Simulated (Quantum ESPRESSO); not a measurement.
**CaS (Oldhamite): the LO frequency by hand**

Aim: work out the LO frequency and the static dielectric constant of CaS (Oldhamite) from one linear-response run, then check them.

Method: DFT LDA, scalar-relativistic, plane waves, PseudoDojo stringent norm-conserving pseudopotentials, in Quantum ESPRESSO 7.5.

The database entry behind the starting cell differs from later determinations by our own check (0.1 to 0.3 % short, probably kX units), so it need not match the best structure at ambient conditions.

### Step 1. The relaxed structure

It takes space group Fm-3m (No. 225, cubic). Conventional cell: a = 5.562 Å, b = 5.562 Å, c = 5.562 Å, α = 90.00°, β = 90.00°, γ = 90.00°. Ca has 6 S at 2.78 Å nearest. Nearest to S lie 6 Ca at 2.78 Å. Farther neighbours and most contacts between anions are not listed.

This is the cell after its relaxation at this level of theory, not the database cell from which that began.

### Step 2. What the response run gave

A linear-response run on the relaxed cell, with the response to an electric field; only its zone-centre results are used. Cutoff 72 Ry, k mesh 8×8×8.

Log:

```text
[banners, grids, parts of the stress and lines that vanish by symmetry left out]
Program PHONON v.7.5
     Reading xml data from directory:

[...]
Exchange-correlation= PW
                           (   1   4   0   0   0   0   0)
[...]
(   8 q-points):
[...]
kinetic-energy cut-off    =      72.0000  Ry
     charge density cut-off    =     288.0000  Ry
     convergence threshold     =      1.0E-18
[...]
Exchange-correlation= PW
                           (   1   4   0   0   0   0   0)
[...]
q = (   0.0000000   0.0000000   0.0000000 )
     49 Sym.Ops. (with q -> -q+G )
     G cutoff =  402.9924  (  23973 G-vectors)     FFT grid: ( 45, 45, 45)
     number of k points=    29
[...]
Mode symmetry, O_h (m-3m)  point group:
[...]
Dielectric constant
[...]
End of electric fields calculation
          Dielectric constant in cartesian axis
          (       5.424858070      -0.000000000      -0.000000000 )
          (      -0.000000000       5.424858070       0.000000000 )
          (      -0.000000000       0.000000000       5.424858070 )
          Effective charges (d Force / dE) in cartesian axis without acoustic sum rule applied (asr)
           atom    1  Ca    Mean Z*:        2.35704
      Ex  (        2.35704       -0.00000        0.00000 )
      Ey  (       -0.00000        2.35704       -0.00000 )
      Ez  (        0.00000       -0.00000        2.35704 )
           atom    2  S     Mean Z*:       -2.36082
      Ex  (       -2.36082       -0.00000        0.00000 )
      Ey  (       -0.00000       -2.36082        0.00000 )
      Ez  (        0.00000        0.00000       -2.36082 )
          Effective charges Sum: Mean:       -0.00378
[...]
Effective charges (d Force / dE) in cartesian axis with asr applied:
           atom    1  Ca    Mean Z*:        2.35893
[...]
atom    2  S     Mean Z*:       -2.35893
[...]
Representation #   1 modes #   1   2   3
[...]
End of self-consistent calculation
     Convergence has been achieved
     Representation #   2 modes #   4   5   6
[...]
End of self-consistent calculation
     Convergence has been achieved
[...]
Dielectric constant in cartesian axis
          (       5.424858070      -0.000000000      -0.000000000 )
          (      -0.000000000       5.424858070       0.000000000 )
          (      -0.000000000       0.000000000       5.424858070 )
          Effective charges (d Force / dE) in cartesian axis without acoustic sum rule applied (asr)
           atom    1  Ca    Mean Z*:        2.35704
[...]
Mode symmetry, C_s (m)     point group:
[...]
q = (    0.530330086  -0.176776695   0.530330086 )
[...]
Mode symmetry, C_s (m)     point group:
     freq (   1-   1) =        143.6  [cm-1]   --> A''
     freq (   2-   2) =        169.1  [cm-1]   --> A'
     freq (   3-   3) =        202.9  [cm-1]   --> A'
     freq (   4-   4) =        235.0  [cm-1]   --> A''
     freq (   5-   5) =        251.4  [cm-1]   --> A'
     freq (   6-   6) =        273.4  [cm-1]   --> A'
[...]
Mode symmetry, C_2v (mm2)  point group:
[...]
q = (    0.353553391   0.000000000   0.353553391 )
[...]
Mode symmetry, C_2v (mm2)  point group:
     freq (   1-   1) =        133.9  [cm-1]   --> B_2  D_4  S_4
     freq (   2-   2) =        169.8  [cm-1]   --> B_1  D_3  S_3
     freq (   3-   3) =        212.0  [cm-1]   --> B_1  D_3  S_3
     freq (   4-   4) =        227.6  [cm-1]   --> A_1  D_1  S_1
     freq (   5-   5) =        255.5  [cm-1]   --> B_2  D_4  S_4
     freq (   6-   6) =        281.9  [cm-1]   --> A_1  D_1  S_1
[...]
Mode symmetry, D_4h(4/mmm) point group:
[...]
Convergence has been achieved
[...]
Convergence has been achieved
[...]
Convergence has been achieved
[...]
Convergence has been achieved
[...]
q = (    0.000000000  -0.707106781   0.000000000 )
[...]
freq (    5) =       7.503135 [THz] =     250.277650 [cm-1]
     freq (    6) =       8.007970 [THz] =     267.117125 [cm-1]
[...]
Mode symmetry, D_4h(4/mmm) point group:
     freq (   1-   2) =        122.3  [cm-1]   --> E_u  X_5' M_5'
     freq (   3-   3) =        185.2  [cm-1]   --> A_2u X_4' M_4'
     freq (   4-   5) =        250.3  [cm-1]   --> E_u  X_5' M_5'
     freq (   6-   6) =        267.1  [cm-1]   --> A_2u X_4' M_4'
[...]
Mode symmetry, D_2d (-42m) point group:
[...]
Representation #   1 mode #   1
[...]
Convergence has been achieved
     Representation #   2 mode #   2
[...]
Convergence has been achieved
     Representation #   3 modes #   3   4
[...]
End of self-consistent calculation
     Convergence has been achieved
     Representation #   4 modes #   5   6
[...]
End of self-consistent calculation
     Convergence has been achieved
[...]
q = (   -0.353553391  -0.707106781   0.000000000 )
[...]
freq (    1) =       4.823333 [THz] =     160.889086 [cm-1]
     freq (    2) =       4.823333 [THz] =     160.889086 [cm-1]
     freq (    3) =       6.175013 [THz] =     205.976249 [cm-1]
     freq (    4) =       6.944392 [THz] =     231.639973 [cm-1]
     freq (    5) =       7.806433 [THz] =     260.394574 [cm-1]
     freq (    6) =       7.806433 [THz] =     260.394574 [cm-1]
[...]
Mode symmetry, D_2d (-42m) point group:
     freq (   1-   2) =        160.9  [cm-1]   --> E    X_5  W_3
     freq (   3-   3) =        206.0  [cm-1]   --> B_2  X_3  W_2
     freq (   4-   4) =        231.6  [cm-1]   --> A_1  X_1  W_1
     freq (   5-   6) =        260.4  [cm-1]   --> E    X_5  W_3

   JOB DONE.
```

```tsv
quantity	value
cell volume Ω (Å³)	43.021
mass of Ca (u)	40.078
mass of S (u)	32.060
Born charge of Ca, raw (e)	2.357
Born charge of S, raw (e)	-2.361
ε∞	5.425
ω(TO) after the sum rule (cm⁻¹)	242.6
```

### Step 3. The calculation

The charges must sum to zero over the cell; taking off their mean, -0.002 e, leaves Z* = 2.359 e on Ca. In the polar mode Ca moves against S, so the reduced mass is μ = 40.08 × 32.06 / 72.14 = 17.812 u.

A longitudinal wave builds up a field that adds to the restoring force: ω(LO)² = ω(TO)² + 4π Z*² / (μ Ω ε∞), in Hartree atomic units. With μ = 32469 electron masses and Ω = 290.32 bohr³ the second term is 1.3674e-06 Ha², or 65866 cm⁻² (1 Ha = 219474.6 cm⁻¹).

So ω(LO) = √(58840 + 65866) = 353.1 cm⁻¹, and by the Lyddane-Sachs-Teller relation ε₀ = ε∞ (ω(LO)/ω(TO))² = 11.50.

### Step 4. Check against the program

The analysis program adds the same non-analytic term to the full matrix, here for q along (1 0 0).

Log:

```text
[banner, memory and clock lines left out]
Program DYNMAT v.7.5

     Reading Dynamical Matrix from file x.dyn1
     ...Force constants read
     ...epsilon and Z* read

     Polarizability (A^3 units)
     multiply by 0.404048 for Clausius-Mossotti correction
        15.148656   -0.000000   -0.000000
        -0.000000   15.148656    0.000000
        -0.000000    0.000000   15.148656

     IR activities are in (D/A)^2/amu units

# mode   [cm-1]    [THz]      IR
    1     -0.00   -0.0000    0.0000
    2     -0.00   -0.0000    0.0000
    3      0.00    0.0000    0.0000
    4    242.57    7.2721    7.2076
    5    242.57    7.2721    7.2076
    6    353.14   10.5869    7.2076
```

ε₀ comes from the program's run without a direction of q.

```tsv
quantity	by hand	program
ω(LO) (cm⁻¹)	353.1	353.1
ε₀	11.50	11.50
```

### Step 5. Summary of results

| Item | Value |
| --- | --- |
| TO mode | 242.6 cm⁻¹ |
| LO mode | 353.1 cm⁻¹ |
| static dielectric constant | 11.50 |

In words: The LO mode of CaS (Oldhamite) lies at 353 cm⁻¹, 111 cm⁻¹ above the TO mode; the formula meets the program within 0.1 cm⁻¹, as it must for a cubic crystal with one polar mode. ω(LO)² − ω(TO)² goes with Z*²/ε∞: an error of 5 % in ε∞ would move the LO mode by 4.5 cm⁻¹, and semilocal functionals tend to overestimate ε∞. These are harmonic values at zero temperature, at the volume of this functional, for the structure held cubic; stability elsewhere in the zone is no part of this calculation.

Measured cost of this study's runs, whether or not they are used above (LDA, CaS, 2 atoms, k-mesh 8×8×8, cutoff 72 Ry), on shared hosts:

| program | run | q-mesh | hardware | runs | wall time |
| --- | --- | --- | --- | --- | --- |
| Quantum ESPRESSO's pw.x | SCF | – | 4 MPI ranks of AMD EPYC 9R45 (Zen 5) | 1 | 4.7 s |
| Quantum ESPRESSO's ph.x | phonons by linear response | 4×4×4 | 4 MPI ranks of AMD EPYC 9R45 (Zen 5) | 1 | 21 min |
| Quantum ESPRESSO's dynmat.x | zone-centre modes, IR and Raman | – | 1 thread of AMD EPYC 9R45 (Zen 5) | 2 | 0.57 s each |

Each time is that of one step. Some steps read the files of earlier runs, which need not all be listed here.

[Host names and launcher messages were left out of these logs when they were recorded.]

[Logs are printed without paths, hosts, clocks, repeated set-up lines and the standing remarks that a program may print on its own settings, such as how far it seeks lower states.]

[Hosts, paths, dates, database ids (printed as entryN), source tags and the programs' standing remarks are cut or masked in the printed files.]
